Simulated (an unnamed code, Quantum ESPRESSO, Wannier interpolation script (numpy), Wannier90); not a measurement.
# Spin Hall response of PdRh

How well does PdRh turn a charge current into a spin current?

Main program and level: unnamed code; PBE, plane waves, spinors with spin–orbit coupling; Wannier interpolation.

Most raw output is cut from this account.

## 1. The starting structure

It takes space group R-3m (No. 166, trigonal). Conventional cell: a = 2.758 Å, b = 2.758 Å, c = 13.486 Å, α = 90.00°, β = 90.00°, γ = 120.00°. Nearest to Pd lie 6 Rh at 2.75 Å and 6 Pd at 2.76 Å. Nearest to Rh lie 6 Pd at 2.75 Å and 6 Rh at 2.76 Å. Farther neighbours are not listed.

The cell is taken from the Materials Project. The cell comes from a database of computed structures and need not be a phase that has been made.

## 2. Self-consistent run

Without spin–orbit coupling the spin Hall conductivity of a non-magnetic crystal vanishes, so the run uses two-component states. It also sets the energy scale for the windows of the Wannier step. A path through the zone is solved too, as a test for the model.

input.yaml

```yaml
crystal:
  lattice:
    - [1.3792149729, 0.7962901359, 4.4952460509]
    - [-1.3792149729, 0.7962901359, 4.4952460509]
    - [0.0, -1.5925802718, 4.4952460509]
  atoms:
    - { symbol: Pd, position: [0.0, 0.0, 0.0] }
    - { symbol: Rh, position: [0.5, 0.5, 0.5] }
kpoints:
  mp_grid: { grid: [9, 9, 9] }
  band_path:
    path:
      - [0.0, 0.0, 0.0]
      - [0.5, 0.5, 0.5]
      - [0.812414162, 0.187585838, 0.5]
      - [0.5, -0.187585838, 0.187585838]
      - [0.5, 0.0, 0.0]
      - [0.0, 0.0, 0.0]
    npoints: 15
scf:
  occupations: { method: fermi_dirac, width: 0.05 }
  n_extra_bands: 19
  max_iter: 120
  lower_state_search: "off"
hamiltonian:
  xc: pbe
  pseudopotentials: { kind: paw_fr, paw: { folder: soft_1 } }
magnetization:
  noncollinear: true
  spin_orbit: true
output:
  write_bands: true
  eigenvalues: true
checkpoint:
  write: ck
```

Run with:

```sh
$ dft run input.yaml --threads 4 --pin off --max-ram 9216MiB --backend cpu --events-out ev --progress --plain --runs-dir out
```

Wall time 9.4 s (4 threads of Arm Neoverse V2, shared host); peak memory 0.58 GiB.

Numbers from this step:

- Fermi energy: 19.98 eV

The run, held to time reversal, converged; its Fermi energy lies at 19.98 eV on this program's zero.

## 3. Overlaps and projections

The dense sums are done on a tight-binding model made from this coarse mesh. The frozen window covers the Fermi energy, where the model has to be best; the outer window reaches high to give the trial orbitals states to project on.

Trial orbitals: Pd 5s, Pd 5p, Pd 4d, Rh 5s, Rh 5p and Rh 4d (36 spinor functions). The windows are counted from the Fermi energy of the run before: outer to 41.2 eV above it, frozen to 3.0 eV.

input.yaml, the sections that differ from step 2:

```yaml
kpoints:
  mp_grid: { grid: [9, 9, 9] }
checkpoint:
  read: ck
output:
  wannier:
    kmesh: [6, 6, 6]
    projections:
      - { species: Pd, l: s, shell: 5 }
      - { species: Pd, l: p, shell: 5 }
      - { species: Pd, l: d, shell: 4 }
      - { species: Rh, l: s, shell: 5 }
      - { species: Rh, l: p, shell: 5 }
      - { species: Rh, l: d, shell: 4 }
    seedname: w
    disentanglement: { window: [12.52, 61.23], frozen_window: [12.52, 22.98] }
# crystal, scf, hamiltonian, magnetization: as in step 2
```

The job ended after 38 s (4 threads; peak memory 1.5 GiB).

The run wrote the overlaps, projections and energies for the next step.

## 4. Berry-phase sums

Now the model is summed over the zone. Several meshes show the convergence; the finer ones use the symmetry of the state to skip equivalent points.

A script picks the subspace from the projections, lowers the spread by a short descent, and takes spin and orbital operators from the orthonormalised projections. Pairs of states closer than 0.02 eV are damped in the spin and orbital sums (the key broadening serves the optics alone). Meshes are rounded to multiples of the Wannier mesh, and the results are averaged over the point group, which imposes its zeros and equalities. The tops of the windows are set anew from the energies on the Wannier mesh. The key l_leaves_out drops the listed p shells from the orbital operator. 

berry.in

```
seed = w
model = projections
fermi_energy = 19.98173
temperature = 300
threads = 4
electrons = 19
meshes = 18 18 18  42 42 42  66 66 66
reduce_mesh = true
outer_window = 12.52 60.92
frozen_window = 12.52 22.98
subspace_iterations = 15
spread_steps = 150
start = atomic
l_leaves_out = 2 5  # p shells of the metals
broadening = 0.05
bands_file = bands.tsv
path = 0 0 0  0.5 0.5 0.5  0.81241416 0.18758584 0.5  0.5 -0.18758584 0.18758584  0.5 0 -0  0 0 0
check_window = 1.5
```

Run with:

```sh
$ python berry.py berry.in
```

Elapsed: 66 s, on 4 threads; peak memory 1 GiB; 2.8 min of CPU time.

The model follows the run's bands within 1.5 eV of the Fermi energy to 3.4 meV r.m.s. and 40 meV at worst, inside the 50 and 400 meV that were set as limits.

Wannier model against the run's bands. Electronic bands along the path, in eV, zero at the Fermi level of the self-consistent run; # counts the bands kept:

```csv
point,#17,#18,#19,#20,#21,#22,#23,#24
Γ,-1.10,-1.10,0.21,0.21,0.39,0.39,0.87,0.87
0.53 of the way,-1.23,-1.23,-1.12,-1.12,-0.17,-0.17,-0.01,-0.01
T,-1.50,-1.50,-1.29,-1.29,-0.58,-0.58,-0.40,-0.40
0.53 of the way,-0.86,-0.86,-0.14,-0.14,1.04,1.04,1.18,1.18
H2,-0.18,-0.18,0.21,0.21,6.51,6.51,6.77,6.77
0.53 of the way,-0.29,-0.29,0.17,0.17,6.37,6.37,6.73,6.73
H0,-0.18,-0.18,0.21,0.21,6.51,6.51,6.77,6.77
0.53 of the way,-0.19,-0.19,0.02,0.02,4.72,4.72,4.95,4.95
L,-0.19,-0.19,0.78,0.78,3.66,3.66,4.20,4.20
0.47 of the way,-1.15,-1.15,-0.44,-0.44,-0.21,-0.21,5.49,5.49
Γ,-1.10,-1.10,0.21,0.21,0.39,0.39,0.87,0.87
```

The same for DFT:

```csv
point,#17,#18,#19,#20,#21,#22,#23,#24
Γ,-1.10,-1.10,0.21,0.21,0.39,0.39,0.87,0.87
T,-1.50,-1.50,-1.29,-1.29,-0.58,-0.58,-0.40,-0.40
H2,-0.18,-0.18,0.21,0.21,6.22,6.22,6.48,6.48
H0,-0.18,-0.18,0.21,0.21,6.22,6.22,6.48,6.48
L,-0.19,-0.19,0.78,0.78,3.55,3.55,4.08,4.08
Γ,-1.10,-1.10,0.21,0.21,0.39,0.39,0.87,0.87
```

On the meshes from coarse to fine the spin Hall component z:xy at 300 K reads 961, 967 and 1098 (hbar/e) S/cm. The last step changes it by about 12 %, so the sum is not converged.

T = 300 K, mesh [66, 66, 66]. Spin Hall conductivity against shift of the Fermi energy, zero at the neutral filling; values in (hbar/e) S/cm:

```csv
shift of the Fermi energy (eV),z:xy,x:yz,y:zx
-1.50,62.8,70.7,80.7
-1.35,106,285,202
-1.20,-30.9,288,245
-1.05,86.2,100,94.6
-0.95,220,167,177
-0.80,345,272,301
-0.65,502,375,470
-0.50,851,595,646
-0.35,1092,777,794
-0.20,968,960,1009
-0.05,947,1226,1269
0.00,1098,1325,1332
0.05,1247,1366,1337
0.20,1481,1286,1201
0.35,1278,1046,976
0.50,1077,711,690
0.65,760,456,448
0.80,596,359,356
0.95,389,280,277
1.05,310,252,251
1.20,246,226,225
1.35,207,211,210
1.50,179,204,202
```

The orbital current is built from atom-centred L of d and f shells and p of p-block atoms; its size, and at times its sign, hang on that choice and on the model.

T = 300 K, mesh [66, 66, 66]. Table of orbital Hall conductivity by shift of the Fermi energy, zero at the neutral filling; values in (hbar/e) S/cm:

```csv
shift of the Fermi energy (eV),z:xy,x:yz,y:zx
-1.50,4712,3997,3949
-1.40,4825,3830,4178
-1.35,4744,3790,4300
-1.25,4402,3893,4460
-1.20,4224,3962,4472
-1.10,4004,4079,4385
-1.00,3968,4162,4348
-0.95,3991,4182,4376
-0.85,3994,4203,4487
-0.75,3976,4224,4608
-0.70,3957,4225,4672
-0.60,3880,4238,4778
-0.55,3825,4228,4781
-0.45,3680,4136,4596
-0.35,3450,3880,4190
-0.30,3267,3651,3948
-0.20,2912,3066,3413
-0.10,2629,2270,2893
-0.05,2499,1722,2598
0.00,2372,1079,2245
0.05,2210,539,1874
0.10,2000,222,1518
0.20,1396,-72.5,841
0.30,746,-228,228
0.35,548,-280,63.4
0.45,302,-443,-99.9
0.55,17.6,-647,-177
0.60,-85.5,-684,-200
0.70,-220,-636,-229
0.75,-264,-581,-250
0.85,-317,-436,-290
0.95,-304,-331,-294
1.00,-259,-276,-247
1.10,-181,-173,-171
1.20,-109,-79.3,-102
1.25,-78.8,-42.4,-71.5
1.35,-23.9,29.8,-20.2
1.40,1.1,66.9,4.7
1.50,47.7,101,52.9
```

Lorentzian half width 0.05 eV; sound only where both levels lie in the frozen window. The interband conductivity by photon energy:

```csv
photon energy (eV),Re xx = Re yy (S/cm),Re zz (S/cm)
0.000,3220,4201
0.200,12182,15410
0.400,14138,14377
0.600,13016,10600
0.800,8495,7822
1.000,7885,7124
1.200,7567,7383
1.400,6852,6233
1.600,5604,5498
1.800,5082,4765
2.000,5042,4519
2.200,5066,4356
2.400,4713,4425
2.600,5020,4355
2.800,4901,4595
3.000,4236,5259
3.200,3900,4967
3.400,3500,3472
3.600,3015,3024
3.800,2975,3018
4.000,2939,3057
4.200,2832,2948
4.400,2867,2830
4.600,2688,2600
4.800,2668,2566
5.000,2826,2875
5.200,2962,3101
5.400,2925,2862
5.600,2639,2604
5.800,2349,2346
6.000,2191,2205
```

## 5. A variant

This run tests a mistake that is easy to make.

berry.in, as its differences from that of step 4:

```diff
@@ -6,6 +6,4 @@
 electrons = 19
-meshes = 18 18 18  42 42 42  66 66 66
+meshes = 18 18 18  42 42 42
 reduce_mesh = true
-outer_window = 12.52 60.92
-frozen_window = 12.52 22.98
 subspace_iterations = 15
@@ -15,2 +13,4 @@
 broadening = 0.05
+outer_window = 12.52 20.98
+frozen_window = 12.52 19.98
 bands_file = bands.tsv
```

Run with:

```sh
$ python berry.py berry.in
```

Run time: 4 s. Hardware: 4 threads; peak memory 1 GiB.

The run ended with an error.

The program's message: “Error: fewer states in the outer window than functions at some k-point”

The change that led to it: outer_window = "12.52 20.98" and frozen_window = "12.52 19.98".

The subspace is picked from the outer window, which must hold at least as many states as functions at every k-point. Its top has to go up.

## 6. Another try

input.yaml, as its differences from that of step 3:

```diff
@@ -25,3 +25,3 @@
   wannier:
-    kmesh: [6, 6, 6]
+    kmesh: [2, 2, 2]
     projections:
@@ -34,2 +34,11 @@
     seedname: w
-    disentanglement: { window: [12.52, 61.23], frozen_window: [12.52, 22.98] }
+    disentanglement:
+      window: [12.52, 61.23]
+      frozen_window: [12.52, 22.98]
+      conv_tol: 1.0e-07
+      mix: 1.0
+    minimise: true
+    stability_check: false
+    conv_tol: 1.0e-05
+    max_iter: 1500
+    write_tb: true
```

Run with:

```sh
$ dft run input.yaml --threads 4 --pin off --max-ram 9216MiB --backend cpu --events-out ev --progress --plain --runs-dir out
```

Run time: 9.7 s. Hardware: 4 threads; peak memory 0.59 GiB; 34 s of CPU time.

The run finished. A setting was moved off its sound value on purpose, so it serves as a test and not as the result.

The fault put into the input: a mesh of two points an axis.

Two points an axis resolve hoppings to the nearest cells alone, so the interpolation fails between the points. The mesh has to be finer.

## 7. A check by hand

The volume an atom is 14.81 Å³, and its cube root, d = 2.46 Å, serves as a length scale. One conductance quantum over that length gives (e²/h)/d = 3.874×10⁻⁵ S / 2.46×10⁻⁸ cm = 1575 S/cm. The computed 1098 (ħ/e) × S/cm is 0.70 of that. For a sample with a resistivity of 50 μΩ cm (σ = 2×10⁴ S/cm, a value assumed for the example) the spin Hall angle, θ = (2e/ħ) σ_s/σ, would be 2 × 1098/20000 = 11 %; authors who leave out the factor 2 quote half of that.

## 8. What came out

```
spin Hall conductivity z:xy (spin:current,field) at 300 K                                        : 1098 (hbar/e) S/cm
orbital Hall conductivity z:xy at 300 K, atom-centred L of d and f shells and p of p-block atoms : 2372 (hbar/e) S/cm
Wannier functions                                                                                : 36, miss along the path 3.4 meV r.m.s. near the Fermi energy
```

What this shows: The spin Hall conductivity z:xy is 1098 (hbar/e) S/cm, a sizeable value. Within ±1.0 eV this spin Hall component is largest in size, about 1481, with the Fermi energy shifted by 0.20 eV; away from zero shift the mesh wasn't checked. Along the transition series the intrinsic spin Hall conductivity tends to be negative up to about seven s and d electrons an atom and positive beyond, following the sign of L·S. This crystal has 9.5, and its sign follows the trend. Only the intrinsic part is computed; wherever there are carriers, scattering adds side-jump and skew parts of either sign. The cell comes from a database of computed structures and need not be a phase that has been made.

[Logs and program files are shortened in this print: banners, set-up blocks, solver, clock and traceback lines can be left out without a mark of their own.]

[Logs are printed without paths, hosts, clocks, repeated set-up lines and the standing remarks that a program may print on its own settings, such as how far it seeks lower states.]

[Hosts, paths, dates, database ids (printed as entryN), source tags and the programs' standing remarks are cut or masked in the printed files.]

[Where a cell is said to come from a database of computed structures, the database is the Materials Project.]

[Lattice constants of own cells that a recipe calls measured were typed without a cited source.]

[This study's Quantum ESPRESSO runs used version 7.5.]
